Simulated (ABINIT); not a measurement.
# NaCl (Fm-3m): a self-consistent loop beyond G0W0, cycle by cycle

Aim: iterate the self-energy on NaCl (Fm-3m) and follow the gap from cycle to cycle.

Main program and level: ABINIT 10.8.3; PBE and many-body steps on it, plane waves.

Most raw output is cut from this account.

The database entry behind the starting cell differs from later determinations by our own check (an axis about 0.4 % short against later determinations), so it need not match the best structure at ambient conditions.

**1. The starting structure**

It takes space group Fm-3m (No. 225, cubic). The conventional cell has a = 5.620 Å, b = 5.620 Å, c = 5.620 Å, α = 90.00°, β = 90.00°, γ = 90.00°. Na has 6 Cl at 2.81 Å nearest. Cl has 6 Na at 2.81 Å nearest. Farther neighbours and most contacts between anions are not listed.

Structure file:

```cif
data_structure
_symmetry_space_group_name_H-M 'Fm-3m'
_symmetry_Int_Tables_number 225
_cell_length_a 5.6200
_cell_length_b 5.6200
_cell_length_c 5.6200
_cell_angle_alpha 90.000
_cell_angle_beta 90.000
_cell_angle_gamma 90.000
_cell_volume 177.50
loop_
_atom_site_label
_atom_site_type_symbol
_atom_site_symmetry_multiplicity
_atom_site_Wyckoff_symbol
_atom_site_fract_x
_atom_site_fract_y
_atom_site_fract_z
_atom_site_occupancy
Na1 Na 4 a 0.00000 0.00000 0.00000 1
Cl1 Cl 4 b 0.50000 0.00000 0.00000 1
```

The cell and positions come from the Crystallography Open Database and are kept as given unless a step says otherwise.

**2. Empty states on the mesh, 4×4×4 mesh, 88 bands**

This step: ABINIT 10.8.3; DFT, PBE, plane waves, norm-conserving pseudopotentials.

The sums over transitions need many empty states on a uniform mesh; this step solves for them.

run.abi reads:

```
acell 3*1.0 Angstrom
rprim 
  0.000000000000 2.810000000000 2.810000000000
  2.810000000000 0.000000000000 2.810000000000
  2.810000000000 2.810000000000 0.000000000000
ntypat 2
znucl 11 17
natom 2
typat 1 2
xred 
  0.000000000000 0.000000000000 0.000000000000
  0.500000000000 0.500000000000 0.500000000000
pp_dirpath "pseudos"
pseudos "Na.upf, Cl.upf"
ecut 38
ngkpt 4 4 4
nshiftk 1
shiftk 0 0 0
kptopt 1
chksymbreak 0
iscf -2
irdden 1
istwfk *1
nband 88
nbdbuf 8
tolwfr 1e-09
nstep 60
prtvol 0
indata_prefix "in"
outdata_prefix "out"
tmpdata_prefix "tmp"
```

On the command line:

```sh
$ OMP_NUM_THREADS=1 mpirun -n 8 abinit run.abi > log
```

Elapsed: 8.3 s, on 8 MPI ranks of Arm Neoverse V2, shared host; peak memory 0.55 GiB.

This step gave:

| Property | Result |
| --- | --- |
| gap | 5.150 eV |
| k of the valence top | 0, 0, 0 |
| k of the conduction bottom | 0, 0, 0 |
| least direct gap | 5.150 eV |
| k points computed | 8 |
| lowest point of the top converged band, above the valence top | 76.1511 eV |

On this mesh the gap is 5.150 eV.

The density comes from a self-consistent run that is not shown.

**3. Screening, 4×4×4 mesh, 80 bands, screening to 136.1 eV**

The RPA dielectric matrix is built and inverted for each q.

This step: RPA screening on PBE, plane waves, norm-conserving pseudopotentials.

Edit run.abi of step 2 so:

```diff
@@ -20,10 +20,11 @@
 chksymbreak 0
-iscf -2
-irdden 1
 istwfk *1
-nband 88
-nbdbuf 8
-tolwfr 1e-09
-nstep 60
-prtvol 0
+occopt 1
+irdwfk 1
+optdriver 3
+nband 80
+ecuteps 5
+inclvkb 2
+awtr 1
+symchi 1
 indata_prefix "in"
```

It took 7.4 s on 8 MPI ranks; peak memory 1.2 GiB.

This step gave:

- ε∞ with local fields, on this mesh, along the program's q direction: 2.381
- the same without local fields: 2.795
- plasma frequency: 22.30 eV
- plane waves in the screening matrix: 169

Local fields lower ε∞ by 15 %. On a Γ-centred mesh this coarse the value itself is usually too large, while a short band sum pulls it down.

**4. G0W0**

The self-energy is evaluated for the states that the input lists, and the levels follow from it, in one-shot runs by the linearised quasiparticle equation.

This step: G0W0 on PBE, plane waves, norm-conserving pseudopotentials.

Edit run.abi of step 3 so:

```diff
@@ -23,8 +23,15 @@
 irdwfk 1
-optdriver 3
+optdriver 4
 nband 80
+gwcalctyp 0
+ecutsigx 38
+symsigma 1
+nkptgw 1
+kptgw 
+  0.0000000000 0.0000000000 0.0000000000
+bdgw 
+  6 12
 ecuteps 5
-inclvkb 2
-awtr 1
-symchi 1
+irdscr 1
+ppmodel 1
 indata_prefix "in"
```

It took 2.9 s on 8 MPI ranks; peak memory 0.17 GiB; 22 s of CPU time.

This step gave:

```
G0W0 gap on the points computed              : 7.987 eV
starting gap on the mesh                     : 5.150 eV
k of the valence top                         : 0, 0, 0
k of the conduction bottom                   : 0, 0, 0
Z at the valence top                         : 0.812
Z at the conduction bottom                   : 0.865
least direct G0W0 gap on the computed points : 7.987 eV
```

The gap on the mesh goes from 5.15 eV to 7.99 eV, a correction of +2.84 eV.

**5. Self-consistent COHSEX, cycle 1**

This step: self-consistent COHSEX on PBE, plane waves, norm-conserving pseudopotentials.

Edit run.abi of step 4 so:

```diff
@@ -25,13 +25,27 @@
 nband 80
-gwcalctyp 0
+gwcalctyp 27
 ecutsigx 38
-symsigma 1
-nkptgw 1
+symsigma 0
+nkptgw 8
 kptgw 
   0.0000000000 0.0000000000 0.0000000000
+  0.2500000000 0.0000000000 0.0000000000
+  0.5000000000 0.0000000000 0.0000000000
+  0.2500000000 0.2500000000 0.0000000000
+  0.5000000000 0.2500000000 0.0000000000
+  -0.2500000000 0.2500000000 0.0000000000
+  0.5000000000 0.5000000000 0.0000000000
+  -0.2500000000 0.5000000000 0.2500000000
 bdgw 
-  6 12
+  1 30
+  1 30
+  1 30
+  1 30
+  1 30
+  1 30
+  1 30
+  1 30
 ecuteps 5
 irdscr 1
-ppmodel 1
+rhoqpmix 0.3
 indata_prefix "in"
```

The job ended after 48 s (8 MPI ranks; peak memory 4.1 GiB; 6.4 min of CPU time).

This step gave:

```yaml
quasiparticle_gap_on_the_mesh: 9.666 eV
gap_of_the_density_functional_on_the_mesh: 5.150 eV
k_of_the_valence_top: 0, 0, 0
k_of_the_conduction_bottom: 0, 0, 0
z_at_the_valence_top: 1
z_at_the_conduction_bottom: 1
least_direct_quasiparticle_gap_on_the_computed_points: 9.666 eV
```

Against G0W0 in ABINIT (4×4×4 mesh, 80 bands, screening to 136.1 eV, Godby-Needs plasmon pole), the gap moves by +1.679 eV.

**6. Screening, 4×4×4 mesh, 80 bands, screening to 136.1 eV**

This step: RPA screening on PBE, plane waves, norm-conserving pseudopotentials.

run.abi reads:

```
acell 3*1.0 Angstrom
rprim 
  0.000000000000 2.810000000000 2.810000000000
  2.810000000000 0.000000000000 2.810000000000
  2.810000000000 2.810000000000 0.000000000000
ntypat 2
znucl 11 17
natom 2
typat 1 2
xred 
  0.000000000000 0.000000000000 0.000000000000
  0.500000000000 0.500000000000 0.500000000000
pp_dirpath "pseudos"
pseudos "Na.upf, Cl.upf"
ecut 38
ngkpt 4 4 4
nshiftk 1
shiftk 0 0 0
kptopt 1
chksymbreak 0
istwfk *1
occopt 1
irdwfk 1
optdriver 3
nband 80
ecuteps 5
inclvkb 2
awtr 1
symchi 1
gwcalctyp 27
nfreqre 1
nfreqim 0
mbpt_sciss 4.756 eV
nqptdm 1
qptdm 
  0 0 0
indata_prefix "in"
outdata_prefix "out"
tmpdata_prefix "tmp"
```

The job ended after 2.7 s (8 MPI ranks; peak memory 0.16 GiB; 20 s of CPU time).

Numbers from this step:

- ε∞ with local fields, on this mesh, along the program's q direction: 1.978
- the same without local fields: 2.218
- plasma frequency: 22.30 eV
- plane waves in the screening matrix: 169

This screening uses the functional's bands under a rigid shift, the mean opening of the cycle before.

**7. Screening, 4×4×4 mesh, 80 bands, screening to 136.1 eV**

This step: RPA screening on PBE from quasiparticle energies and orbitals, plane waves, norm-conserving pseudopotentials.

Edit run.abi of step 6 so:

```diff
@@ -32,6 +32,12 @@
 nfreqim 0
-mbpt_sciss 4.756 eV
-nqptdm 1
+irdqps 1
+nqptdm 7
 qptdm 
-  0 0 0
+  0.2500000000 0.0000000000 0.0000000000
+  0.5000000000 0.0000000000 0.0000000000
+  0.2500000000 0.2500000000 0.0000000000
+  0.5000000000 0.2500000000 0.0000000000
+  -0.2500000000 0.2500000000 0.0000000000
+  0.5000000000 0.5000000000 0.0000000000
+  -0.2500000000 0.5000000000 0.2500000000
 indata_prefix "in"
```

mrgscr.stdin reads:

```
2
merged
q0_SCR
out_SCR
1
```

On the command line:

```sh
$ OMP_NUM_THREADS=1 mpirun -n 8 abinit run.abi > log; mrgscr < mrgscr.stdin
```

It took 6.7 s on 8 MPI ranks; peak memory 1.1 GiB; 52 s of CPU time.

Numbers from this step:

| Property | Result |
| --- | --- |
| plasma frequency | 22.30 eV |
| plane waves in the screening matrix | 169 |

This screening reads the quasiparticle levels of the cycle before.

**8. Self-consistent COHSEX, cycle 2**

The corrected levels of the last cycle go back in.

This step: self-consistent COHSEX on PBE, plane waves, norm-conserving pseudopotentials.

Edit run.abi of step 7 so:

```diff
@@ -23,14 +23,10 @@
 irdwfk 1
-optdriver 3
+optdriver 4
 nband 80
-ecuteps 5
-inclvkb 2
-awtr 1
-symchi 1
 gwcalctyp 27
-nfreqre 1
-nfreqim 0
-irdqps 1
-nqptdm 7
-qptdm 
+ecutsigx 38
+symsigma 0
+nkptgw 8
+kptgw 
+  0.0000000000 0.0000000000 0.0000000000
   0.2500000000 0.0000000000 0.0000000000
@@ -42,2 +38,15 @@
   -0.2500000000 0.5000000000 0.2500000000
+bdgw 
+  1 30
+  1 30
+  1 30
+  1 30
+  1 30
+  1 30
+  1 30
+  1 30
+ecuteps 5
+irdscr 1
+irdqps 1
+rhoqpmix 0.3
 indata_prefix "in"
```

On the command line:

```sh
$ OMP_NUM_THREADS=1 mpirun -n 8 abinit run.abi > log
```

Run time: 51 s. Hardware: 8 MPI ranks; peak memory 4.1 GiB.

This step gave:

```yaml
quasiparticle_gap_on_the_mesh: 10.6 eV
gap_of_the_density_functional_on_the_mesh: 5.150 eV
k_of_the_valence_top: 0, 0, 0
k_of_the_conduction_bottom: 0, 0, 0
least_direct_quasiparticle_gap_on_the_computed_points: 10.6 eV
```

Against the cycle before, the gap moves by +0.934 eV.

**9. Screening, 4×4×4 mesh, 80 bands, screening to 136.1 eV**

This step: RPA screening on PBE, plane waves, norm-conserving pseudopotentials.

run.abi reads:

```
acell 3*1.0 Angstrom
rprim 
  0.000000000000 2.810000000000 2.810000000000
  2.810000000000 0.000000000000 2.810000000000
  2.810000000000 2.810000000000 0.000000000000
ntypat 2
znucl 11 17
natom 2
typat 1 2
xred 
  0.000000000000 0.000000000000 0.000000000000
  0.500000000000 0.500000000000 0.500000000000
pp_dirpath "pseudos"
pseudos "Na.upf, Cl.upf"
ecut 38
ngkpt 4 4 4
nshiftk 1
shiftk 0 0 0
kptopt 1
chksymbreak 0
istwfk *1
occopt 1
irdwfk 1
optdriver 3
nband 80
ecuteps 5
inclvkb 2
awtr 1
symchi 1
gwcalctyp 27
nfreqre 1
nfreqim 0
mbpt_sciss 5.680 eV
nqptdm 1
qptdm 
  0 0 0
indata_prefix "in"
outdata_prefix "out"
tmpdata_prefix "tmp"
```

Wall time 2.7 s (8 MPI ranks); peak memory 0.16 GiB.

Numbers from this step:

```yaml
eps_infinity_with_local_fields_on_this_mesh_along_the_program_s_q_direction: 1.928
the_same_without_local_fields: 2.148
plasma_frequency: 22.30 eV
plane_waves_in_the_screening_matrix: 169
```

This screening uses the functional's bands under a rigid shift, the mean opening of the cycle before.

**10. Screening, 4×4×4 mesh, 80 bands, screening to 136.1 eV**

This step: RPA screening on PBE from quasiparticle energies and orbitals, plane waves, norm-conserving pseudopotentials.

Edit run.abi of step 9 so:

```diff
@@ -32,6 +32,12 @@
 nfreqim 0
-mbpt_sciss 5.680 eV
-nqptdm 1
+irdqps 1
+nqptdm 7
 qptdm 
-  0 0 0
+  0.2500000000 0.0000000000 0.0000000000
+  0.5000000000 0.0000000000 0.0000000000
+  0.2500000000 0.2500000000 0.0000000000
+  0.5000000000 0.2500000000 0.0000000000
+  -0.2500000000 0.2500000000 0.0000000000
+  0.5000000000 0.5000000000 0.0000000000
+  -0.2500000000 0.5000000000 0.2500000000
 indata_prefix "in"
```

mrgscr.stdin is that of step 7.

On the command line:

```sh
$ OMP_NUM_THREADS=1 mpirun -n 8 abinit run.abi > log; mrgscr < mrgscr.stdin
```

Elapsed: 6.4 s, on 8 MPI ranks; peak memory 1.1 GiB.

Numbers from this step:

| Item | Value |
| --- | --- |
| plasma frequency | 22.30 eV |
| plane waves in the screening matrix | 169 |

This screening reads the quasiparticle levels of the cycle before.

**11. Self-consistent COHSEX, cycle 3**

This step: self-consistent COHSEX on PBE, plane waves, norm-conserving pseudopotentials.

Edit run.abi of step 10 so:

```diff
@@ -23,14 +23,10 @@
 irdwfk 1
-optdriver 3
+optdriver 4
 nband 80
-ecuteps 5
-inclvkb 2
-awtr 1
-symchi 1
 gwcalctyp 27
-nfreqre 1
-nfreqim 0
-irdqps 1
-nqptdm 7
-qptdm 
+ecutsigx 38
+symsigma 0
+nkptgw 8
+kptgw 
+  0.0000000000 0.0000000000 0.0000000000
   0.2500000000 0.0000000000 0.0000000000
@@ -42,2 +38,15 @@
   -0.2500000000 0.5000000000 0.2500000000
+bdgw 
+  1 30
+  1 30
+  1 30
+  1 30
+  1 30
+  1 30
+  1 30
+  1 30
+ecuteps 5
+irdscr 1
+irdqps 1
+rhoqpmix 0.3
 indata_prefix "in"
```

On the command line:

```sh
$ OMP_NUM_THREADS=1 mpirun -n 8 abinit run.abi > log
```

Elapsed: 48 s, on 8 MPI ranks; peak memory 4.1 GiB.

Numbers from this step:

```yaml
quasiparticle_gap_on_the_mesh: 10.71 eV
gap_of_the_density_functional_on_the_mesh: 5.150 eV
k_of_the_valence_top: 0, 0, 0
k_of_the_conduction_bottom: 0, 0, 0
least_direct_quasiparticle_gap_on_the_computed_points: 10.71 eV
```

Against the cycle before, the gap moves by +0.107 eV.

**12. Screening, 4×4×4 mesh, 80 bands, screening to 136.1 eV**

This step: RPA screening on PBE, plane waves, norm-conserving pseudopotentials.

run.abi reads:

```
acell 3*1.0 Angstrom
rprim 
  0.000000000000 2.810000000000 2.810000000000
  2.810000000000 0.000000000000 2.810000000000
  2.810000000000 2.810000000000 0.000000000000
ntypat 2
znucl 11 17
natom 2
typat 1 2
xred 
  0.000000000000 0.000000000000 0.000000000000
  0.500000000000 0.500000000000 0.500000000000
pp_dirpath "pseudos"
pseudos "Na.upf, Cl.upf"
ecut 38
ngkpt 4 4 4
nshiftk 1
shiftk 0 0 0
kptopt 1
chksymbreak 0
istwfk *1
occopt 1
irdwfk 1
optdriver 3
nband 80
ecuteps 5
inclvkb 2
awtr 1
symchi 1
gwcalctyp 27
nfreqre 1
nfreqim 0
mbpt_sciss 5.779 eV
nqptdm 1
qptdm 
  0 0 0
indata_prefix "in"
outdata_prefix "out"
tmpdata_prefix "tmp"
```

The job ended after 2.7 s (8 MPI ranks; peak memory 0.16 GiB).

This step gave:

| Item | Value |
| --- | --- |
| ε∞ with local fields, on this mesh, along the program's q direction | 1.923 |
| the same without local fields | 2.142 |
| plasma frequency | 22.30 eV |
| plane waves in the screening matrix | 169 |

This screening uses the functional's bands under a rigid shift, the mean opening of the cycle before.

**13. Screening, 4×4×4 mesh, 80 bands, screening to 136.1 eV**

This step: RPA screening on PBE from quasiparticle energies and orbitals, plane waves, norm-conserving pseudopotentials.

Edit run.abi of step 12 so:

```diff
@@ -32,6 +32,12 @@
 nfreqim 0
-mbpt_sciss 5.779 eV
-nqptdm 1
+irdqps 1
+nqptdm 7
 qptdm 
-  0 0 0
+  0.2500000000 0.0000000000 0.0000000000
+  0.5000000000 0.0000000000 0.0000000000
+  0.2500000000 0.2500000000 0.0000000000
+  0.5000000000 0.2500000000 0.0000000000
+  -0.2500000000 0.2500000000 0.0000000000
+  0.5000000000 0.5000000000 0.0000000000
+  -0.2500000000 0.5000000000 0.2500000000
 indata_prefix "in"
```

mrgscr.stdin is that of step 10.

On the command line:

```sh
$ OMP_NUM_THREADS=1 mpirun -n 8 abinit run.abi > log; mrgscr < mrgscr.stdin
```

Elapsed: 6.3 s, on 8 MPI ranks; peak memory 1.1 GiB; 49 s of CPU time.

Numbers from this step:

- plasma frequency: 22.30 eV
- plane waves in the screening matrix: 169

This screening reads the quasiparticle levels of the cycle before.

**14. Self-consistent COHSEX, cycle 4**

This step: self-consistent COHSEX on PBE, plane waves, norm-conserving pseudopotentials.

Edit run.abi of step 13 so:

```diff
@@ -23,14 +23,10 @@
 irdwfk 1
-optdriver 3
+optdriver 4
 nband 80
-ecuteps 5
-inclvkb 2
-awtr 1
-symchi 1
 gwcalctyp 27
-nfreqre 1
-nfreqim 0
-irdqps 1
-nqptdm 7
-qptdm 
+ecutsigx 38
+symsigma 0
+nkptgw 8
+kptgw 
+  0.0000000000 0.0000000000 0.0000000000
   0.2500000000 0.0000000000 0.0000000000
@@ -42,2 +38,15 @@
   -0.2500000000 0.5000000000 0.2500000000
+bdgw 
+  1 30
+  1 30
+  1 30
+  1 30
+  1 30
+  1 30
+  1 30
+  1 30
+ecuteps 5
+irdscr 1
+irdqps 1
+rhoqpmix 0.3
 indata_prefix "in"
```

On the command line:

```sh
$ OMP_NUM_THREADS=1 mpirun -n 8 abinit run.abi > log
```

Wall time 49 s (8 MPI ranks); peak memory 4.1 GiB.

Numbers from this step:

- quasiparticle gap on the mesh: 10.64 eV
- gap of the density functional on the mesh: 5.150 eV
- k of the valence top: 0, 0, 0
- k of the conduction bottom: 0, 0, 0
- least direct quasiparticle gap on the computed points: 10.64 eV

Against the cycle before, the gap moves by −0.064 eV.

**15. Screening, 4×4×4 mesh, 80 bands, screening to 136.1 eV**

This step: RPA screening on PBE, plane waves, norm-conserving pseudopotentials.

run.abi reads:

```
acell 3*1.0 Angstrom
rprim 
  0.000000000000 2.810000000000 2.810000000000
  2.810000000000 0.000000000000 2.810000000000
  2.810000000000 2.810000000000 0.000000000000
ntypat 2
znucl 11 17
natom 2
typat 1 2
xred 
  0.000000000000 0.000000000000 0.000000000000
  0.500000000000 0.500000000000 0.500000000000
pp_dirpath "pseudos"
pseudos "Na.upf, Cl.upf"
ecut 38
ngkpt 4 4 4
nshiftk 1
shiftk 0 0 0
kptopt 1
chksymbreak 0
istwfk *1
occopt 1
irdwfk 1
optdriver 3
nband 80
ecuteps 5
inclvkb 2
awtr 1
symchi 1
gwcalctyp 27
nfreqre 1
nfreqim 0
mbpt_sciss 5.719 eV
nqptdm 1
qptdm 
  0 0 0
indata_prefix "in"
outdata_prefix "out"
tmpdata_prefix "tmp"
```

Elapsed: 2.7 s, on 8 MPI ranks; peak memory 0.16 GiB; 21 s of CPU time.

This step gave:

```yaml
eps_infinity_with_local_fields_on_this_mesh_along_the_program_s_q_direction: 1.926
the_same_without_local_fields: 2.146
plasma_frequency: 22.30 eV
plane_waves_in_the_screening_matrix: 169
```

This screening uses the functional's bands under a rigid shift, the mean opening of the cycle before.

**16. Screening, 4×4×4 mesh, 80 bands, screening to 136.1 eV**

This step: RPA screening on PBE from quasiparticle energies and orbitals, plane waves, norm-conserving pseudopotentials.

Edit run.abi of step 15 so:

```diff
@@ -32,6 +32,12 @@
 nfreqim 0
-mbpt_sciss 5.719 eV
-nqptdm 1
+irdqps 1
+nqptdm 7
 qptdm 
-  0 0 0
+  0.2500000000 0.0000000000 0.0000000000
+  0.5000000000 0.0000000000 0.0000000000
+  0.2500000000 0.2500000000 0.0000000000
+  0.5000000000 0.2500000000 0.0000000000
+  -0.2500000000 0.2500000000 0.0000000000
+  0.5000000000 0.5000000000 0.0000000000
+  -0.2500000000 0.5000000000 0.2500000000
 indata_prefix "in"
```

mrgscr.stdin is that of step 13.

On the command line:

```sh
$ OMP_NUM_THREADS=1 mpirun -n 8 abinit run.abi > log; mrgscr < mrgscr.stdin
```

Elapsed: 6.3 s, on 8 MPI ranks; peak memory 1.1 GiB; 50 s of CPU time.

This step gave:

```
plasma frequency                    : 22.30 eV
plane waves in the screening matrix : 169
```

This screening reads the quasiparticle levels of the cycle before.

**17. Self-consistent COHSEX, cycle 5**

This step: self-consistent COHSEX on PBE, plane waves, norm-conserving pseudopotentials.

Edit run.abi of step 16 so:

```diff
@@ -23,14 +23,10 @@
 irdwfk 1
-optdriver 3
+optdriver 4
 nband 80
-ecuteps 5
-inclvkb 2
-awtr 1
-symchi 1
 gwcalctyp 27
-nfreqre 1
-nfreqim 0
-irdqps 1
-nqptdm 7
-qptdm 
+ecutsigx 38
+symsigma 0
+nkptgw 8
+kptgw 
+  0.0000000000 0.0000000000 0.0000000000
   0.2500000000 0.0000000000 0.0000000000
@@ -42,2 +38,15 @@
   -0.2500000000 0.5000000000 0.2500000000
+bdgw 
+  1 30
+  1 30
+  1 30
+  1 30
+  1 30
+  1 30
+  1 30
+  1 30
+ecuteps 5
+irdscr 1
+irdqps 1
+rhoqpmix 0.3
 indata_prefix "in"
```

On the command line:

```sh
$ OMP_NUM_THREADS=1 mpirun -n 8 abinit run.abi > log
```

It took 48 s on 8 MPI ranks; peak memory 4.1 GiB.

This step gave:

- quasiparticle gap on the mesh: 10.57 eV
- gap of the density functional on the mesh: 5.150 eV
- k of the valence top: 0, 0, 0
- k of the conduction bottom: 0, 0, 0
- least direct quasiparticle gap on the computed points: 10.57 eV

Against the cycle before, the gap moves by −0.073 eV.

**18. Screening, 4×4×4 mesh, 80 bands, screening to 136.1 eV**

This step: RPA screening on PBE, plane waves, norm-conserving pseudopotentials.

run.abi reads:

```
acell 3*1.0 Angstrom
rprim 
  0.000000000000 2.810000000000 2.810000000000
  2.810000000000 0.000000000000 2.810000000000
  2.810000000000 2.810000000000 0.000000000000
ntypat 2
znucl 11 17
natom 2
typat 1 2
xred 
  0.000000000000 0.000000000000 0.000000000000
  0.500000000000 0.500000000000 0.500000000000
pp_dirpath "pseudos"
pseudos "Na.upf, Cl.upf"
ecut 38
ngkpt 4 4 4
nshiftk 1
shiftk 0 0 0
kptopt 1
chksymbreak 0
istwfk *1
occopt 1
irdwfk 1
optdriver 3
nband 80
ecuteps 5
inclvkb 2
awtr 1
symchi 1
gwcalctyp 27
nfreqre 1
nfreqim 0
mbpt_sciss 5.651 eV
nqptdm 1
qptdm 
  0 0 0
indata_prefix "in"
outdata_prefix "out"
tmpdata_prefix "tmp"
```

Wall time 2.7 s (8 MPI ranks); peak memory 0.16 GiB; 20 s of CPU time.

This step gave:

```yaml
eps_infinity_with_local_fields_on_this_mesh_along_the_program_s_q_direction: 1.929
the_same_without_local_fields: 2.151
plasma_frequency: 22.30 eV
plane_waves_in_the_screening_matrix: 169
```

This screening uses the functional's bands under a rigid shift, the mean opening of the cycle before.

[end of part 1 of 2]

[Paths, hosts, dates, memory and timing lines, banners, echoed tables and standing remarks are left out of the program output.]

[Logs are printed without paths, hosts, clocks, repeated set-up lines and the standing remarks that a program may print on its own settings, such as how far it seeks lower states.]

[Runs of the session that timed out or met a known fault of the program may be left out.]

[Hosts, paths, dates, database ids (printed as entryN), source tags and the programs' standing remarks are cut or masked in the printed files.]

[G0W0 gaps are taken among the corrected bands and points alone; a level outside them can change the order at an edge.]

[Where the unnamed code stands beside ABINIT at settings called matched, ABINIT's density can come from a denser mesh and the files from another edition; pairs whose starting gaps differed by over 0.03 eV were left out, so agreement reads better than it is.]
